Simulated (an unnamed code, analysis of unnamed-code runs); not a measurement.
# LaOF (R-3m), F_i by the interstitialcy path: barriers by charge state

Aim: compare the barrier of one jump in LaOF (R-3m) across charge states. The case: F_i by the interstitialcy path, in a cell of 36 host atoms with 1 F put in.

Main program and level: analysis of the unnamed code runs 0.2.0; migration barriers of one hop by charge state from climbing-image bands, PBEsol; no image-charge correction, which largely cancels along a path.

## Step 1: Starting point

The cell holds 37 atoms: 12 La, 12 O and 13 F. Its edges and angles: a = 8.026 Å, b = 12.040 Å, c = 7.079 Å, α = 73.5°, β = 73.5°, γ = 60.0°. It derives from LaOF (space group R-3m). Nearest the centre at fractional (0.907, 0.438, 0.556): F37 at 1.22 Å, F11 at 1.22 Å, F24 at 2.30 Å, F30 at 2.30 Å, O27 at 2.39 Å, La26 at 2.48 Å, La20 at 2.48 Å, La7 at 2.50 Å.

Structure file:

```xyz
37
Lattice="-4.0132 6.9511 0.0000 -12.0397 0.0000 0.0000 -2.0066 1.1585 6.6894" Properties=species:S:1:pos:R:3 pbc="T T T"
La   -2.0066    1.1585    1.5069
La   -6.0198    3.4756    5.1824
O    -4.0132    2.3170    5.8152
O    -4.0132    2.3170    0.8742
F    -2.0066    1.1585    4.1009
F    -6.0198    3.4756    2.5885
La   -6.0198    1.1585    1.5069
La  -10.0331    3.4756    5.1824
O    -8.0265    2.3170    5.8152
O    -8.0265    2.3170    0.8742
F    -6.0198    1.1585    4.1009
F   -10.0331    3.4756    2.5885
La  -10.0331    1.1585    1.5069
La  -14.0463    3.4756    5.1824
O   -12.0397    2.3170    5.8152
O   -12.0397    2.3170    0.8742
F   -10.0331    1.1585    4.1009
F   -14.0463    3.4756    2.5885
La   -4.0132    4.6341    1.5069
La   -8.0265    6.9511    5.1824
O    -6.0198    5.7926    5.8152
O    -6.0198    5.7926    0.8742
F    -4.0132    4.6341    4.1009
F    -8.0265    6.9511    2.5885
La   -8.0265    4.6341    1.5069
La  -12.0397    6.9511    5.1824
O   -10.0331    5.7926    5.8152
O   -10.0331    5.7926    0.8742
F    -8.0265    4.6341    4.1009
F   -12.0397    6.9511    2.5885
La  -12.0397    4.6341    1.5069
La  -16.0529    6.9511    5.1824
O   -14.0463    5.7926    5.8152
O   -14.0463    5.7926    0.8742
F   -12.0397    4.6341    4.1009
F   -16.0529    6.9511    2.5885
F   -10.0331    5.7926    3.3447
```

The cell's shortest repeat is 7.1 Å.

## Step 2: The bands

Climbing-image bands with the unnamed code at the zone centre alone, on 4 threads of AMD EPYC 7R43, shared host:

```
charge  moment (μB)  images  iterations              energies along the band (eV)     time
    −1            0       5           8  0.00, 0.14, 0.31, 0.36, 0.31, 0.14, 0.00  4.3 min
     0            1       5          10  0.00, 0.19, 0.51, 0.59, 0.47, 0.18, 0.00   16 min
```

## Step 3: Barriers and rates

Arrhenius rates with an assumed prefactor of 1e13 per second. The hop rate by temperature:

| temperature (K) | charge -1 (1/s) | charge +0, moment 1 (1/s) |
| --- | --- | --- |
| 200 | 10210 | 0.0111 |
| 300 | 1.0e7 | 1075 |
| 400 | 3.2e8 | 3.3e5 |
| 600 | 1.0e10 | 1.0e8 |
| 800 | 5.7e10 | 1.8e9 |
| 1000 | 1.6e11 | 1.0e10 |

## Step 4: What came out

* barrier at charge minus 1: 0.36 eV
* barrier at charge 0, 1 μB: 0.59 eV

**Reading.** The barrier is lowest at charge −1 (0.36 eV) and highest at 0 (0.59 eV). No image-charge correction is applied. The order of the top as a saddle was not checked for all atoms, so a bent path could be lower. Limits: sampling at the zone centre alone can move energies of charged and open-shell states by tenths of an eV or more in cells of this size; periodic copies of the defect are only 7.1 Å apart; spin–orbit coupling, which can matter with heavy atoms, is left out.

[Logs are printed without paths, hosts, clocks, repeated set-up lines and the standing remarks that a program may print on its own settings, such as how far it seeks lower states.]

[Hosts, paths, dates, database ids (printed as entryN), source tags and the programs' standing remarks are cut or masked in the printed files.]
